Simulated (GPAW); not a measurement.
# SiC (Moissanite): convergence and level of theory in optics

How far do the settings move the optical read-outs of SiC (Moissanite)?

Calculated with GPAW 26.7.0; DFT, PBE, plane-wave PAW (GPAW data sets), scalar-relativistic, RPA, optical limit.

This is a report of a sequence of runs, with most program output left out.

**1. The starting structure**

Symmetry: P6_3mc, No. 186, hexagonal system. The conventional cell has a = 3.076 Å, b = 3.076 Å, c = 5.048 Å, α = 90.00°, β = 90.00°, γ = 120.00°. Nearest to Si lie 4 C at 1.87 to 1.94 Å. C has 4 Si at 1.87 to 1.94 Å nearest. Farther neighbours are not listed.

**2. Ground state**

The self-consistent density comes first; it also tells whether there is a gap, which decides the occupations and the need for a Drude term.

This step: DFT, PBE, plane-wave PAW (GPAW data sets), scalar-relativistic, ground state (GPAW 26.7.0).

Contents of gs.py:

```python
from ase import Atoms
from ase.dft.bandgap import bandgap
from gpaw import GPAW, PW, FermiDirac

atoms = Atoms(['Si', 'Si', 'C', 'C'],
              cell=[[3.075999999976, 0.000000000000, 0.000000000000],
                    [-1.537999999988, 2.663894142020, 0.000000000000],
                    [0.000000000000, 0.000000000000, 5.048000000000]],
              scaled_positions=[[0.666666666667, 0.333333333333, 0.500000000000],
                                [0.333333333333, 0.666666666667, 0.000000000000],
                                [0.666666666667, 0.333333333333, 0.885000000000],
                                [0.333333333333, 0.666666666667, 0.385000000000]],
              pbc=[True, True, True])
atoms.calc = GPAW(mode=PW(500), xc='PBE', kpts={'size': (8, 8, 5), 'gamma': True},
                  occupations=FermiDirac(0.05), maxiter=150, txt='gs.txt')
print('energy (eV)', atoms.get_potential_energy())
print('Fermi level (eV)', atoms.calc.get_fermi_level())
print('valence electrons', atoms.calc.get_number_of_electrons())
print('gap (eV)', bandgap(atoms.calc, output=None)[0])
print('direct gap (eV)', bandgap(atoms.calc, direct=True, output=None)[0])
atoms.calc.write('gs.gpw')
```

Launch:

```
$ OMP_NUM_THREADS=1 python gs.py
```

The job ended after 9.1 s (1 thread of Arm Neoverse V1, shared host; peak memory 0.14 GiB).

Numbers from this step:

| Property | Result |
| --- | --- |
| energy | -29.88 eV |
| Fermi energy | 10.00 eV |
| gap on the k-mesh | 2.571 eV |
| direct gap on the mesh | 4.070 eV |
| electrons | 16 |

There is a gap, 2.57 eV on this mesh (points off the mesh can give less), so no carriers' term is needed.

**3. Bands for the response**

At the fixed density, many empty bands are solved on the mesh of the response, since the spectrum sums over them.

This step: DFT, PBE, plane-wave PAW (GPAW data sets), scalar-relativistic, bands at fixed density (GPAW 26.7.0).

Contents of nscf.py:

```python
from ase.dft.bandgap import bandgap
from gpaw import GPAW, FermiDirac

calc = GPAW('gs.gpw').fixed_density(kpts={'size': (12, 12, 6), 'gamma': True}, nbands=36, convergence={'bands': 30},
                                    occupations=FermiDirac(0.001), txt='nscf.txt')
print('gap (eV)', bandgap(calc, output=None)[0])
print('direct gap (eV)', bandgap(calc, direct=True, output=None)[0])
print('top band over the Fermi level (eV)', min(calc.get_eigenvalues(kpt=k)[29] for k in range(len(calc.get_ibz_k_points()))) - calc.get_fermi_level())
calc.write('full.gpw', mode='all')
```

Launch:

```
$ OMP_NUM_THREADS=1 python nscf.py
```

Wall time 67 s (1 thread); peak memory 0.22 GiB.

Numbers from this step:

```
gap on the k-mesh : 2.315 eV
```

**4. Dielectric function, RPA**

Local fields let the induced charge screen the field inside the cell, which as a rule lowers ε, most along directions where the density is uneven.

This step: DFT, PBE, plane-wave PAW (GPAW data sets), scalar-relativistic, RPA, optical limit (GPAW 26.7.0).

Contents of df.py:

```python
from gpaw.response.df import DielectricFunction

df = DielectricFunction('full.gpw', frequencies={'type': 'nonlinear', 'domega0': 0.03, 'omega2': 8},
                        ecut=60,
                        eta=0.1,
                        nbands=30,
                        txt='df.txt')
for direction in ['x', 'z']:
    df.get_dielectric_function(xc='RPA', direction=direction, filename=f'df_{direction}.csv')
```

Launch:

```
$ OMP_NUM_THREADS=1 python df.py
```

Wall time 8.1 s (1 thread); peak memory 0.22 GiB.

This step gave:

- electronic dielectric constant ε∞, mean over x, y and z (by symmetry where fewer were run): 6.802
- main peak of Im epsilon, first axis: 6.269 eV

The Im ε has structure finer than the step of the table below, so its rows give means over 0.5 eV, whole bins alone (the curve runs from 0 to 21.9 eV). Peaks (eV: height): E ∥ x 6.28: 17.6, 7.32: 16.4; E ∥ z 5.08: 10.5, 6.39: 23.0, 7.61: 16.3.

Values under the direct gap are tails of Lorentzian lines. Im ε against photon energy; means over each step:

```tsv
photon energy (eV)	E ∥ x	E ∥ z
0.5	0.0103	0.0130
1.0	0.0213	0.0271
1.5	0.0338	0.0435
2.0	0.0491	0.0641
2.5	0.0689	0.0924
3.0	0.0969	0.135
3.5	0.140	0.210
4.0	0.220	0.378
4.5	0.477	1.37
5.0	1.97	7.23
5.5	4.32	9.06
6.0	13.2	13.3
6.5	14.8	17.6
7.0	14.7	12.9
7.5	13.6	14.9
8.0	10.9	9.72
8.5	10.1	8.45
9.0	9.22	7.92
9.5	6.56	6.80
10.0	5.85	5.01
10.5	4.91	4.02
11.0	4.47	3.59
11.5	3.46	2.98
12.0	3.03	3.24
12.5	2.20	2.27
13.0	2.26	2.33
13.5	2.06	2.15
14.0	1.95	1.70
14.5	1.49	1.07
15.0	1.34	1.11
15.5	1.18	1.06
16.0	0.967	0.949
16.5	0.850	0.769
17.0	0.688	0.622
17.5	0.617	0.603
18.0	0.534	0.619
18.5	0.479	0.489
19.0	0.489	0.463
19.5	0.399	0.388
20.0	0.296	0.361
20.5	0.269	0.342
21.0	0.248	0.361
21.5	0.217	0.343
```

**5. ALDA kernel**

ALDA on top of RPA lets exchange and correlation respond too.

This step: DFT, PBE, plane-wave PAW (GPAW data sets), scalar-relativistic, linear-response TDDFT with the ALDA kernel, optical limit (GPAW 26.7.0).

Edit df.py of step 4 so:

```diff
@@ -8,2 +8,2 @@
 for direction in ['x', 'z']:
-    df.get_dielectric_function(xc='RPA', direction=direction, filename=f'df_{direction}.csv')
+    df.get_dielectric_function(xc='ALDA', direction=direction, filename=f'df_{direction}.csv')
```

Launch:

```
$ OMP_NUM_THREADS=1 python df.py
```

Wall time 12 s (1 thread); peak memory 0.4 GiB.

Numbers from this step:

```
electronic dielectric constant ε∞, mean over x, y and z (by symmetry where fewer were run) : 6.939
main peak of Im epsilon, first axis                                                        : 6.263 eV
```

The Im ε, E ∥ x has structure finer than the step of the table below, so its rows give means over 0.5 eV, whole bins alone (the curve runs from 0 to 21.9 eV). Peaks (eV: height): base run 6.28: 17.6, 7.32: 16.4; ALDA kernel 6.28: 18.2, 7.32: 16.8.

The runs together, line E ∥ x. Im ε, E ∥ x against photon energy; means over each step:

```tsv
photon energy (eV)	base run	ALDA kernel
0.5	0.0103	0.0107
1.0	0.0213	0.0221
1.5	0.0338	0.0351
2.0	0.0491	0.0509
2.5	0.0689	0.0715
3.0	0.0969	0.101
3.5	0.140	0.146
4.0	0.220	0.230
4.5	0.477	0.502
5.0	1.97	2.08
5.5	4.32	4.65
6.0	13.2	14.0
6.5	14.8	15.1
7.0	14.7	15.1
7.5	13.6	13.8
8.0	10.9	11.2
8.5	10.1	10.4
9.0	9.22	9.39
9.5	6.56	6.68
10.0	5.85	5.86
10.5	4.91	4.91
11.0	4.47	4.46
11.5	3.46	3.48
12.0	3.03	3.04
12.5	2.20	2.18
13.0	2.26	2.22
13.5	2.06	2.01
14.0	1.95	1.89
14.5	1.49	1.42
15.0	1.34	1.29
15.5	1.18	1.11
16.0	0.967	0.925
16.5	0.850	0.803
17.0	0.688	0.656
17.5	0.617	0.588
18.0	0.534	0.506
18.5	0.479	0.455
19.0	0.489	0.466
19.5	0.399	0.370
20.0	0.296	0.277
20.5	0.269	0.254
21.0	0.248	0.237
21.5	0.217	0.209
```

ε∞ goes from 6.80 to 6.94 and the main peak hardly moves (6.269 to 6.263 eV), at about the same cost with the bands' step included (this step alone took 12 s, against 8.1 s).

**6. What came out**

```
electronic dielectric constant ε∞, mean over x, y and z (by symmetry where fewer were run) (RPA) : 6.80
main peak of Im epsilon, first axis                                                              : 6.27 eV
```

ε∞ moves in “ALDA kernel” (+2 %). On the mesh the gap is 2.32 eV and the least direct gap 4.07 eV, so on this mesh the band edges lie at different points. In the base spectrum excitons and phonon-assisted transitions are missing; PBE gaps are as a rule too small, which pulls the onset down and ε∞ up. The sum runs over mesh points, so small or evenly spaced maxima can still be ripples of the mesh. Besides steps told in other documents, this task had 1 run with a known fault of program or setting; those not told in a step above aren't shown.

[Machine, clock and banner lines and Python warnings are left out of the logs.]

[Logs are printed without paths, hosts, clocks, repeated set-up lines and the standing remarks that a program may print on its own settings, such as how far it seeks lower states.]

[Hosts, paths, dates, database ids (printed as entryN), source tags and the programs' standing remarks are cut or masked in the printed files.]
